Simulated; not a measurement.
# Sr2CuO3: which magnetic order is lowest

Aim: find out whether Sr2CuO3 carries moments, and which collinear order costs least.

Program: an electronic-structure code. Level of theory: PBEsol with U = 6 eV on Cu d; plane-wave spin-polarised DFT, collinear, default PAW files, self-consistent single point. Results are calculated unless marked as measured.

## (1) Starting point

It takes space group Immm (No. 71, orthorhombic). The conventional cell has a = 3.485 Å, b = 3.912 Å, c = 12.688 Å, α = 90.00°, β = 90.00°, γ = 90.00°. Nearest to Sr lie 7 O at 2.52 to 2.62 Å. Nearest to Cu lie 4 O at 1.95 to 1.96 Å. Nearest to O lie 1 Cu at 1.95 Å and 5 Sr at 2.52 to 2.62 Å. O has 2 Cu at 1.96 Å and 4 Sr at 2.56 Å nearest. Farther neighbours and most contacts between anions are not listed.

## (2) Order 1, typed as ferro +

A self-consistent run from these starting moments shows which magnetic state they lead to.

All moments start parallel, the simplest order.

The input, input.yaml:

```yaml
crystal:
  lattice:
    - [-1.7425, 1.956, 6.344]
    - [1.7425, -1.956, 6.344]
    - [1.7425, 1.956, -6.344]
  atoms:
    - { symbol: Sr, position: [0.1476, 0.6476, 0.5] }
    - { symbol: Sr, position: [0.8524, 0.3524, 0.5] }
    - { symbol: Cu, position: [0.5, 0.0, 0.5], spin: 1.0 }
    - { symbol: O, position: [0.346, 0.846, 0.5] }
    - { symbol: O, position: [0.654, 0.154, 0.5] }
    - { symbol: O, position: [0.0, 0.0, 0.0] }
magnetization:
  spin_polarized: true
kpoints:
  mp_grid: { grid: [10, 10, 10] }
hamiltonian:
  xc: pbesol
  hubbard: { sites: [{ species: Cu, l: d, u_eff: 6.0 }] }
scf:
  occupations: { method: fermi_dirac, width: 0.1 }
checkpoint:
  write: ground.run
  compress: false
  write_wavefunctions: false
  write_every: 100000
```

Run with:

```sh
$ dft run input.yaml --threads 4 --pin off --max-ram 15360MiB --backend cpu --events-out ev --progress --plain --runs-dir out
```

Numbers of over 12 decimals in the logs are rounded to 6 here.

What it wrote:

```text
basis.fft_grid_basis auto: the FFT boxes are laid along the combinations [[1, 0, 1], [0, 1, 1], [0, 0, 1]] of the cell's own vectors, 3.912, 3.485 and 6.864 Å long. The dense box has 27×24×48 points. Along the cell's own vectors, as sized, it would have 48×48×48, 3.56 times as many. Of the 8 symmetry operations that the crystal satisfies within crystal.symmetry.tolerance (time reversal apart; of a slab, those that ke [...]
Sr: projections on atomic orbitals take those of the free atom [Ar 3d10] 4s2 4p6 5s2, of charge +0.00 (hamiltonian.pseudopotentials.projection_atoms); the dataset's partial waves leave at most 2.8e-6 of an orbital's norm unspanned inside its sphere
Cu: projections on atomic orbitals take those of the free atom [Ne] 3s2 3p6 3d10 4s1, of charge +0.00 (hamiltonian.pseudopotentials.projection_atoms); the dataset's partial waves leave at most 2.0e-6 of an orbital's norm unspanned inside its sphere
O: projections on atomic orbitals take those of the free atom [He] 2s2 2p4, of charge +0.00 (hamiltonian.pseudopotentials.projection_atoms); the dataset's partial waves leave at most 1.9e-8 of an orbital's norm unspanned inside its sphere
Engine: dft, aarch64-unknown-linux-gnu
Pseudopotentials: kind: paw
Pseudopotential: Sr, paw, valence charge 10, recommended cutoff 420 eV (normal), Sr.paw
Pseudopotential: Cu, paw, valence charge 19, recommended cutoff 420 eV (normal), Cu.paw
Pseudopotential: O, paw, valence charge 6, recommended cutoff 420 eV (normal), O.paw
Functional definition: PBEsol
  exchange = pbesol_x
  correlation = pbesol_c
Crystal: 6 atoms, lattice volume = 86.490 Å³
Basis set: ecut = 420 eV, 1699 PW (Γ), FFT grids on a1+a3, a2+a3, a3
Bands: 35, of which v1, the nominal top of the filled ones, is band 29 counted from 1 (28 counted from 0)
Symmetry: 8 space group operations
Space group: Immm (ITA 71), of the structure as read, at distance tolerance 4.4e-5 Å
Magnetic group: BNS 71.533 (UNI 631), of the structure as read, at distance tolerance 4.4e-5 Å
k-points: 171 of 1000
Non-local potential: Sr, projectors of the file, l = 0: 3, l = 1: 2, l = 2: 2
Non-local potential: Cu, projectors of the file, l = 0: 3, l = 1: 2, l = 2: 3, l = 3: 1
Non-local potential: O, projectors of the file, l = 0: 2, l = 1: 2, l = 2: 1
PAW form: soft (Blöchl's): semilocal exchange-correlation on the pseudo side does not see the compensation charge
PAW frozen core: Sr, regenerated for the run's functional, and the local potential with it (the file was generated under x = pbe(κ = 0.804, μ = 0.219515), c = pbe(β = 0.066725))
PAW frozen core: Cu, regenerated for the run's functional, and the local potential with it (the file was generated under x = pbe(κ = 0.804, μ = 0.219515), c = pbe(β = 0.066725))
PAW frozen core: O, regenerated for the run's functional, and the local potential with it (the file was generated under x = pbe(κ = 0.804, μ = 0.219515), c = pbe(β = 0.066725))
PAW one-centre angular grid: Sr, 110 points (default); XC on 64 Gauss nodes
PAW one-centre angular grid: Cu, 590 points (default); XC on 64 Gauss nodes
PAW one-centre angular grid: O, 110 points (default); XC on 64 Gauss nodes
Initial density: superposition of atomic densities (chi_scale 0.1, normalization cell, long waves kept (reshape's long-wave potential 0.07 eV rms))
Starting moments: Σ|m| = 1 μB on 1 of 6 sites
Initial wavefunctions: pseudopotential atomic-orbital guess
Functional: x = pbesol(κ = 0.804, μ = 0.123457), c = pbesol(β = 0.046)
SCF iter   1: F=—  HF=-15261.890114 eV  |F-HF|=—  |Δ(HF+E_count)|=         —  Δρ=7.90e-2 (↑7.90e-2 ↓4.58e-2)  dr2=1.11e1  dr2_m=9.70e-1  M=0.300 μB ∫|m|=0.399 μB  β_m=0.30  ethr=3.10e-3  ⟨swp⟩=8.5  Hψ=62192  notcnv=0
preconditioner: auto → Kerker (q_TF=auto, 2.545 Å⁻¹)  [metal: Δε(μ)=0.012 eV  Ē_g=12.789 eV  σ=0.100 eV  W_gap=0.03  n_scr=24 (ndim 8)  ℏωp=26.8 eV  f_vac=0.000  D(μ)=1.00/eV (n_scr^D=2)]
spin=Collinear: Kerker preconditioning applied to the charge; magnetization (m = ρ↑ − ρ↓) channel mixes plain (no charge-response kernel on spin).
SCF iter   2: F=—  HF=-15260.642993 eV  |F-HF|=—  |Δ(HF+E_count)|=    1.25e0  Δρ=4.06e-2 (↑4.06e-2 ↓3.29e-2)  dr2=3.47e0  dr2_m=6.10e-1  M=0.287 μB ∫|m|=0.347 μB  β_m=0.30  ethr=3.10e-3  ⟨swp⟩=3.0  Hψ=22907  notcnv=0  defer=79
SCF iter   3: F=—  HF=-15260.162259 eV  |F-HF|=—  |Δ(HF+E_count)|=   4.81e-1  Δρ=2.90e-2 (↑2.90e-2 ↓1.64e-2)  dr2=1.71e0  dr2_m=2.75e-1  M=0.323 μB ∫|m|=0.375 μB  β_m=0.30  ethr=3.10e-3  ⟨swp⟩=3.2  Hψ=19571  notcnv=0  defer=81
SCF iter   4: F=—  HF=-15259.916162 eV  |F-HF|=—  |Δ(HF+E_count)|=   2.46e-1  Δρ=1.76e-2 (↑1.66e-2 ↓1.76e-2)  dr2=6.63e-1  dr2_m=1.72e-1  M=0.306 μB ∫|m|=0.349 μB  β_m=0.30  ethr=2.99e-3  ⟨swp⟩=2.7  Hψ=16359  notcnv=0  defer=339
SCF iter   5: F=—  HF=-15259.722298 eV  |F-HF|=—  |Δ(HF+E_count)|=   1.94e-1  Δρ=1.99e-2 (↑9.24e-3 ↓1.99e-2)  dr2=1.45e-1  dr2_m=1.39e-1  M=0.253 μB ∫|m|=0.292 μB  β_m=0.30  ethr=1.16e-3  ⟨swp⟩=3.6  Hψ=23316  notcnv=0  defer=411
SCF iter   6: F=—  HF=-15259.753488 eV  |F-HF|=—  |Δ(HF+E_count)|=   3.12e-2  Δρ=1.24e-2 (↑8.15e-3 ↓1.24e-2)  dr2=4.32e-2  dr2_m=7.93e-2  M=0.240 μB ∫|m|=0.276 μB  β_m=0.30  ethr=2.55e-4  ⟨swp⟩=2.0  Hψ=16771  notcnv=0  defer=405
SCF iter   7: F=—  HF=-15259.744150 eV  |F-HF|=—  |Δ(HF+E_count)|=   9.34e-3  Δρ=8.23e-3 (↑8.23e-3 ↓7.85e-3)  dr2=8.63e-3  dr2_m=4.96e-2  M=0.222 μB ∫|m|=0.256 μB  β_m=0.30  ethr=7.59e-5  ⟨swp⟩=2.2  Hψ=17291  notcnv=0  defer=405
SCF iter   8: F=—  HF=-15259.753378 eV  |F-HF|=—  |Δ(HF+E_count)|=   9.23e-3  Δρ=7.28e-3 (↑7.28e-3 ↓4.95e-3)  dr2=4.59e-3  dr2_m=2.91e-2  M=0.211 μB ∫|m|=0.243 μB  β_m=0.30  ethr=1.51e-5  ⟨swp⟩=2.0  Hψ=21887  notcnv=0  defer=405
SCF iter   9: F=—  HF=-15259.757937 eV  |F-HF|=—  |Δ(HF+E_count)|=   4.56e-3  Δρ=6.12e-3 (↑6.12e-3 ↓3.59e-3)  dr2=5.32e-3  dr2_m=1.85e-2  M=0.198 μB ∫|m|=0.228 μB  β_m=0.30  ethr=8.06e-6  ⟨swp⟩=2.0  Hψ=16422  notcnv=0  defer=422
Mixer restart at iter 9: flushing history
spin-set hold released at iteration 9 (site moments contracting): the magnetisation degrees of freedom join the quasi-Newton model from the next iteration; the mixer history was flushed
[...]
SCF iter  13: F=—  HF=-15259.773484 eV  |F-HF|=—  |Δ(HF+E_count)|=   2.60e-3  Δρ=6.79e-4 (↑6.79e-4 ↓4.80e-4)  dr2=6.30e-4  dr2_m=4.43e-5  M=0.011 μB ∫|m|=0.014 μB  β_m=0.70  ethr=2.44e-6  ⟨swp⟩=2.0  Hψ=23249  notcnv=0  defer=440
SCF iter  14: F=—  HF=-15259.773595 eV  |F-HF|=—  |Δ(HF+E_count)|=   1.10e-4  Δρ=3.82e-4 (↑3.82e-4 ↓2.90e-4)  dr2=2.15e-4  dr2_m=6.94e-6  M=0.003 μB ∫|m|=0.004 μB  β_m=0.83  ethr=1.11e-6  ⟨swp⟩=2.0  Hψ=20249  notcnv=0  defer=440
SCF iter  15: F=—  HF=-15259.773633 eV  |F-HF|=—  |Δ(HF+E_count)|=   3.79e-5  Δρ=2.80e-4 (↑2.80e-4 ↓1.54e-4)  dr2=9.94e-5  dr2_m=3.86e-6  M=0.002 μB ∫|m|=0.003 μB  β_m=0.91  ethr=3.77e-7  ⟨swp⟩=2.0  Hψ=14748  notcnv=0  defer=440
SCF iter  16: F=—  HF=-15259.773624 eV  |F-HF|=—  |Δ(HF+E_count)|=   8.38e-6  Δρ=6.24e-5 (↑3.97e-5 ↓6.24e-5)  dr2=7.15e-6  dr2_m=5.32e-7  M=-0.001 μB ∫|m|=0.001 μB  β_m=0.77  ethr=1.74e-7  ⟨swp⟩=2.0  Hψ=15639  notcnv=0  defer=440
SCF iter  17: F=—  HF=-15259.773623 eV  |F-HF|=—  |Δ(HF+E_count)|=   1.08e-6  Δρ=2.42e-5 (↑2.42e-5 ↓1.35e-5)  dr2=1.64e-6  dr2_m=1.03e-7  M=-0.000 μB ∫|m|=0.000 μB  β_m=0.89  ethr=1.25e-8  ⟨swp⟩=2.0  Hψ=17696  notcnv=0  defer=440
SCF iter  18: F=—  HF=-15259.773623 eV  |F-HF|=—  |Δ(HF+E_count)|=   2.37e-8  Δρ=2.02e-5 (↑1.03e-5 ↓2.02e-5)  dr2=7.52e-7  dr2_m=1.40e-7  M=0.000 μB ∫|m|=0.000 μB  β_m=0.91  ethr=2.88e-9  ⟨swp⟩=2.3  Hψ=16971  notcnv=0  defer=440
SCF iter  19: F=—  HF=-15259.773623 eV  |F-HF|=—  |Δ(HF+E_count)|=   7.82e-8  Δρ=6.88e-6 (↑3.65e-6 ↓6.88e-6)  dr2=1.62e-7  dr2_m=7.40e-9  M=-0.000 μB ∫|m|=0.000 μB  β_m=0.96  ethr=1.32e-9  ⟨swp⟩=2.2  Hψ=15970  notcnv=0  defer=440
iter 20 did not close the SCF: its close was put off for a magnetic moment that had not settled (scf_convergence_deferred on its scf_iter line)
SCF iter  20: F=-15259.773623 eV  HF=-15259.773623 eV  |F-HF|=4.41e-8  |Δ(HF+E_count)|=   9.82e-9  Δρ=3.32e-6 (↑2.49e-6 ↓3.32e-6)  dr2=3.45e-8  dr2_m=1.16e-9  M=0.000 μB ∫|m|=0.000 μB  β_m=0.87  ethr=1.75e-10  ⟨swp⟩=3.0  Hψ=28099  notcnv=0
SCF iter  21: F=-15259.773623 eV  HF=-15259.773623 eV  |F-HF|=8.02e-10  |Δ(HF+E_count)|=   8.03e-9  Δρ=4.37e-7 (↑3.57e-7 ↓4.37e-7)  dr2=8.98e-10  dr2_m=4.05e-11  M=-0.000 μB ∫|m|=0.000 μB  ethr=6.05e-11  ⟨swp⟩=1.0  Hψ=31781  notcnv=0
SCF 1 converged in 21 iterations: F = -15259.773623 eV  dr2 = 8.98e-10
  greatest PAW one-centre occupation: 1.000 electrons in one spin orbital (limit 2), on the Cu atom at site 2 (counted from 0), in its partial waves of l = 0
WARN: the starting moments were not kept: the SCF closed with an absolute magnetisation of 8.6e-6 μB, where they sum to 1 μB in size (1 site). That is at most 0.1 of that sum. Measured as dr2_m measures the in/out step, that magnetisation stands 7.5e-11 eV from none, at or under the dr2_threshold of 1.0e-7 eV: it is no larger than a step whose dr2_m would equal this threshold. The system may hold no moment; this SCF  [...]
SCF converged after 21 iterations
Magnetization: -0.0000 μB (28.5000 up, 28.5000 down)
Absolute magnetization: 0.0000 μB (∫|ρ↑−ρ↓|, with the PAW one-centre terms)
Spin contamination: 0.0000 ħ² per cell (⟨S²⟩ above its minimum at these occupations)
Per-site moments (μB) at R_I (Å): [(-1.0142633528076456e-7, 1.038386), (-1.014263351629751e-7, 1.038386), (-4.62809188290502e-6, 0.8060052), (6.007747312807338e-7, 0.806005), (6.00774731221936e-7, 0.8060052), (7.047388488424492e-7, 0.80685)]
Free energy (F): -15259.773623 eV
Harris-Foulkes:  -15259.773623 eV  (|F-HF|=8.02e-10)
Internal energy: -15259.755760 eV  (E = F + TS)
E sigma→0 (E₀):  -15259.764692 eV
Entropy (-TS):   -0.017863 eV (-2.977 meV/atom)
Fermi energy:    9.899021 eV
--- Per-component energies (eV) ---
  E_band       = -585.715685
  E_kinetic    = 1316.556182
  E_local      = -8085.062356  (includes V_loc(G=0)·N_el)
  E_nonlocal   = 948.247945
  E_hartree    = 3312.998734
  E_xc         = -653.404267
  E_vxc        = -722.273407  (∫ρ·V_xc dr)
  E_hubbard    = 1.122424  (on-site DFT+U / exact-exchange correction)
  E_vhub       = -26.427460  (the Hubbard potential's part of the band-sum identity)
  E_paw        = -7373.683006  (= ΣΔE_a)
  E_vpaw       = -642.761203  (= ΣTr[D̂ρ^β])
  E_aug_tail   = 0.007583  (compensation charges beyond the density's cutoff)
  E_ewald      = -4727.119759
  E_core_change = 0.580761  (= ΣΔE_core)
  E_smearing   = -0.017863  (= −TS)
  E_closure    = 0.000000  (closes the sum)
  Σ components = -15259.773623   (vs F -15259.773623, Δ=0.00e0)
Occupation matrices written to <dir>
```

Wall time 27 s (4 threads of Arm Neoverse V2, shared host); peak memory 1 GiB.

The site moment vanishes on all atoms.

The run ends non-magnetic by the rule used here (no moment over 0.15 μB; the largest is 0.000).

## (3) Start 2: antiferro q=(0,1/2,0) +−

Wavevectors q are in fractions of the reciprocal vectors of the first cell as typed.

Now an order with opposed moments, at the same cutoff and smearing.

The cell is doubled to 12 atoms to hold this order.

input.yaml, the sections that differ from step 2:

```yaml
crystal:
  lattice:
    - [-1.7425, 1.956, 6.344]
    - [3.485, -3.912, 12.688]
    - [1.7425, 1.956, -6.344]
  atoms:
    - { symbol: Sr, position: [0.1476, 0.3238, 0.5] }
    - { symbol: Sr, position: [0.1476, 0.8238, 0.5] }
    - { symbol: Sr, position: [0.8524, 0.1762, 0.5] }
    - { symbol: Sr, position: [0.8524, 0.6762, 0.5] }
    - { symbol: Cu, position: [0.5, 0.0, 0.5], spin: 1.0 }
    - { symbol: Cu, position: [0.5, 0.5, 0.5], spin: -1.0 }
    - { symbol: O, position: [0.346, 0.423, 0.5] }
    - { symbol: O, position: [0.346, 0.923, 0.5] }
    - { symbol: O, position: [0.654, 0.077, 0.5] }
    - { symbol: O, position: [0.654, 0.577, 0.5] }
    - { symbol: O, position: [0.0, 0.0, 0.0] }
    - { symbol: O, position: [0.0, 0.5, 0.0] }
kpoints:
  mp_grid: { grid: [10, 5, 10] }
# magnetization, hamiltonian, scf, checkpoint: as in step 2
```

What it wrote:

```text
[...]
Crystal: 12 atoms, lattice volume = 172.980 Å³
Basis set: ecut = 420 eV, 3405 PW (Γ), FFT grids on a1+a3, a2+2a3, a3
Bands: 70, of which v1, the nominal top of the filled ones, is band 57 counted from 1 (56 counted from 0)
Symmetry: 4 space group operations
[...]
k-points: 141 of 500
[...]
Starting moments: Σ|m| = 2 μB on 2 of 12 sites
Starting magnetic order: antiferromagnet; a translation exchanges its spin sublattices: spin-degenerate at every k-point
[...]
SCF iter   1: F=—  HF=-30523.785908 eV  |F-HF|=—  |Δ(HF+E_count)|=         —  Δρ=6.43e-2 (↑6.43e-2 ↓6.43e-2)  dr2=2.22e1  dr2_m=1.87e0  M=0.000 μB ∫|m|=0.800 μB  β_m=0.30  ethr=3.10e-3  ⟨swp⟩=9.5  Hψ=49378  notcnv=0  defer=135
[...]
SCF iter  22: F=-30519.547246 eV  HF=-30519.547246 eV  |F-HF|=7.42e-10  |Δ(HF+E_count)|=  3.93e-10  Δρ=4.24e-7 (↑4.24e-7 ↓4.24e-7)  dr2=1.01e-9  dr2_m=3.27e-11  M=0.000 μB ∫|m|=0.000 μB  ethr=2.63e-12  ⟨swp⟩=1.0  Hψ=27528  notcnv=0
SCF 1 converged in 22 iterations: F = -30519.547246 eV  dr2 = 1.01e-9
[...]
SCF converged after 22 iterations
Magnetization: 0.0000 μB (57.0000 up, 57.0000 down)
Absolute magnetization: 0.0000 μB (∫|ρ↑−ρ↓|, with the PAW one-centre terms)
[...]
Per-site moments (μB) at R_I (Å): [(3.746596339023939e-10, 1.038386), (-3.7465963390223745e-10, 1.038386), (-3.74659587071604e-10, 1.038386), (3.7465958707142676e-10, 1.03838592), (2.872896638951037e-6, 0.806005), (-2.872896638951037e-6, 0.806005), (-5.113649993904929e-7, 0.806005), (5.113649993904933e-7, 0.806005), (5.113649993885527e-7, 0.8060052), (-5.113649993885531e-7, 0.806005), (8.194393591844217e-7, 0.80685), (-8.194393591844217e-7, 0.80685)]
Free energy (F): -30519.547246 eV
[...]
Internal energy: -30519.511521 eV  (E = F + TS)
E sigma→0 (E₀):  -30519.529383 eV
Entropy (-TS):   -0.035726 eV (-2.977 meV/atom)
Fermi energy:    9.899012 eV
[...]
Occupation matrices written to <dir>
```

Wall time 58 s (4 threads); peak memory 2.4 GiB.

The site moment vanishes on all atoms.

The run ends non-magnetic by the rule used here (no moment over 0.15 μB; the largest is 0.000).

## (4) Summary of results

- lowest state found: non-magnetic
- starts that kept a moment: 0 of 2

In words: None of the 2 starts keeps a moment, so these runs find no magnetism at this level; orders in larger cells may still exist. The runs' energies spread over under 0.001 meV an atom.

What this leaves open: Only free energies at a smearing of 0.1 eV are compared; with states at the Fermi level the differences shift at zero width. Only 1 distinct collinear end states were compared; further patterns, canted and longer-period orders are not in the ranking. The cell is a database entry; whether it is the phase that this substance takes at low temperature was not checked, so the results belong to this structure alone. This state has no gap, for one spin at least. Whether the real crystal is a metal was not checked: correlation or a distortion that this level or cell lacks can open a gap in such compounds, and a U can create order in a metal.

[Logs and program files are shortened in this print: banners, set-up blocks, solver, clock and traceback lines can be left out without a mark of their own.]

[Logs are printed without paths, hosts, clocks, repeated set-up lines and the standing remarks that a program may print on its own settings, such as how far it seeks lower states.]

[Hosts, paths, dates, database ids (printed as entryN), source tags and the programs' standing remarks are cut or masked in the printed files.]

[Where a cell is said to come from a database of computed structures, the database is the Materials Project.]
